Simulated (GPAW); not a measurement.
Consider AlCr2 (I4/mmm).

```cif
data_structure
_symmetry_space_group_name_H-M 'P 1'
_symmetry_Int_Tables_number 1
_cell_length_a 4.7849
_cell_length_b 4.7849
_cell_length_c 4.7849
_cell_angle_alpha 144.333
_cell_angle_beta 144.333
_cell_angle_gamma 51.330
_cell_volume 37.05
loop_
_atom_site_label
_atom_site_type_symbol
_atom_site_fract_x
_atom_site_fract_y
_atom_site_fract_z
_atom_site_occupancy
Cr1 Cr 0.68451 0.68451 0.00000 1
Cr2 Cr 0.31549 0.31549 0.00000 1
Al3 Al 0.00000 0.00000 0.00000 1
```

Absorber: atom 1, with 4 Cr at 2.36 Å (4-fold, site symmetry 4mm). Method: GPAW, LDA, excited-electron core hole (neutral cell), 15-atom cell with 6.3 Å between holes, 5×5×5 k points, dipole transitions, Gaussian full width 1.08 eV up to 4 eV, rising linearly to 3.5 eV at 25 eV.

Q: Where do the maxima of the Cr K edge fall?

Main maxima up to 29 eV above the zero (height): 3.1 eV (0.74), 8.8 eV (1.10) and 19.4 eV (1.72). A K edge sees empty p states, which here mix into the lowest empty bands, so that weight starts at the zero. The total-energy difference is 5969.81 eV. The tabulated edge of the element is 5989 eV. The functional leaves an error in such absolute values: in the free atom LDA prices this hole 14.7 eV below PBE (computed apart), and PBE is itself good to a few eV.

The Cr K spectrum (energy from the lowest empty level; intensity scaled to a mean of 1 over the first 20 eV; polarised curves are means over the symmetry-equivalent atoms):

| E (eV) | isotropic | ε ⊥ c | ε ∥ c |
| --- | --- | --- | --- |
| -2.0 | 0.00 | 0.00 | 0.00 |
| -1.4 | 0.00 | 0.00 | 0.00 |
| -0.8 | 0.01 | 0.01 | 0.01 |
| -0.2 | 0.10 | 0.11 | 0.09 |
| 0.4 | 0.30 | 0.34 | 0.24 |
| 1.0 | 0.43 | 0.48 | 0.32 |
| 1.6 | 0.50 | 0.57 | 0.34 |
| 2.2 | 0.61 | 0.68 | 0.48 |
| 2.8 | 0.72 | 0.73 | 0.71 |
| 3.4 | 0.71 | 0.68 | 0.77 |
| 4.0 | 0.51 | 0.50 | 0.54 |
| 4.6 | 0.36 | 0.34 | 0.42 |
| 5.2 | 0.50 | 0.43 | 0.63 |
| 5.8 | 0.68 | 0.58 | 0.88 |
| 6.4 | 0.83 | 0.74 | 1.03 |
| 7.0 | 0.97 | 0.87 | 1.19 |
| 7.6 | 1.04 | 0.89 | 1.33 |
| 8.2 | 1.08 | 0.91 | 1.41 |
| 8.8 | 1.10 | 0.98 | 1.33 |
| 9.4 | 1.08 | 1.04 | 1.15 |
| 10.0 | 1.05 | 1.09 | 0.98 |
| 10.6 | 1.05 | 1.14 | 0.86 |
| 11.2 | 1.05 | 1.19 | 0.77 |
| 11.8 | 1.05 | 1.21 | 0.73 |
| 12.4 | 1.07 | 1.22 | 0.76 |
| 13.0 | 1.12 | 1.25 | 0.85 |
| 13.6 | 1.16 | 1.28 | 0.93 |
| 14.2 | 1.17 | 1.28 | 0.96 |
| 14.8 | 1.16 | 1.25 | 0.99 |
| 15.4 | 1.16 | 1.22 | 1.05 |
| 16.0 | 1.21 | 1.24 | 1.14 |
| 16.6 | 1.29 | 1.31 | 1.26 |
| 17.2 | 1.42 | 1.43 | 1.40 |
| 17.8 | 1.55 | 1.55 | 1.55 |
| 18.4 | 1.65 | 1.64 | 1.68 |
| 19.0 | 1.71 | 1.68 | 1.76 |
| 19.6 | 1.72 | 1.67 | 1.81 |
| 20.2 | 1.69 | 1.62 | 1.84 |
| 20.8 | 1.65 | 1.54 | 1.86 |
| 21.4 | 1.60 | 1.47 | 1.87 |
| 22.0 | 1.56 | 1.42 | 1.85 |
| 22.6 | 1.53 | 1.40 | 1.79 |
| 23.2 | 1.51 | 1.40 | 1.73 |
| 23.8 | 1.50 | 1.40 | 1.69 |
| 24.4 | 1.49 | 1.41 | 1.66 |
| 25.0 | 1.50 | 1.42 | 1.65 |
| 25.6 | 1.51 | 1.44 | 1.63 |
| 26.2 | 1.51 | 1.46 | 1.61 |
| 26.8 | 1.50 | 1.47 | 1.57 |
| 27.4 | 1.49 | 1.47 | 1.54 |
| 28.0 | 1.48 | 1.46 | 1.52 |
| 28.6 | 1.46 | 1.43 | 1.51 |
| 29.2 | 1.42 | 1.38 | 1.50 |
| 29.8 | 1.39 | 1.34 | 1.48 |

The hole lies in one spin channel, while the script sums the empty states of both and takes the lower zero; where the two channels are split, this blurs and shifts the curve. Quadrupole 1s→3d transitions, which feed the pre-edge, are not in the dipole spectrum. The starting moments shrank to 0.00 μB or less, so this is hardly a magnetic state. The holes are only 6.3 Å apart, so the shape is probably not converged with cell size; no larger cell was run here. The mesh is coarse (0.27 Å⁻¹ between points), so small maxima may be mesh ripples. Lifetime broadening is put in by hand, and intensities beyond about 20 eV depend on it and on the partial waves. The structure is a computed Materials Project entry and may be a hypothetical form.

What the underlying runs cost (GPAW, LDA, spin-polarised, AlCr2, cutoff 430 eV), all on 4 MPI ranks of AMD EPYC 9R14 (Zen 4), shared host:

| run | atoms | k-mesh | spectrum's k-mesh | empty bands | core hole | wall time |
| --- | --- | --- | --- | --- | --- | --- |
| SCF | 3 | 12×12×12 | – | – | – | 53 s |
| core-level spectrum | 15 | 4×4×4 | 5×5×5 | 163 | XCH | 3.3 min |

[Banner, clock and machine lines of the logs are left out without a mark of their own.]

[Logs are printed without paths, hosts, clocks, repeated set-up lines and the standing remarks that a program may print on its own settings, such as how far it seeks lower states.]

[Hosts, paths, dates, database ids (printed as entryN), source tags and the programs' standing remarks are cut or masked in the printed files.]

[Lists of maxima count a maximum above −3 eV only where it reaches 4 % of the highest in the window and stands out from its surroundings by 2 % of it (1.5 % where it reaches 55 %); shoulders and weaker maxima are passed over, and of the rest the first, up to two pre-edge ones and the few strongest are named.]
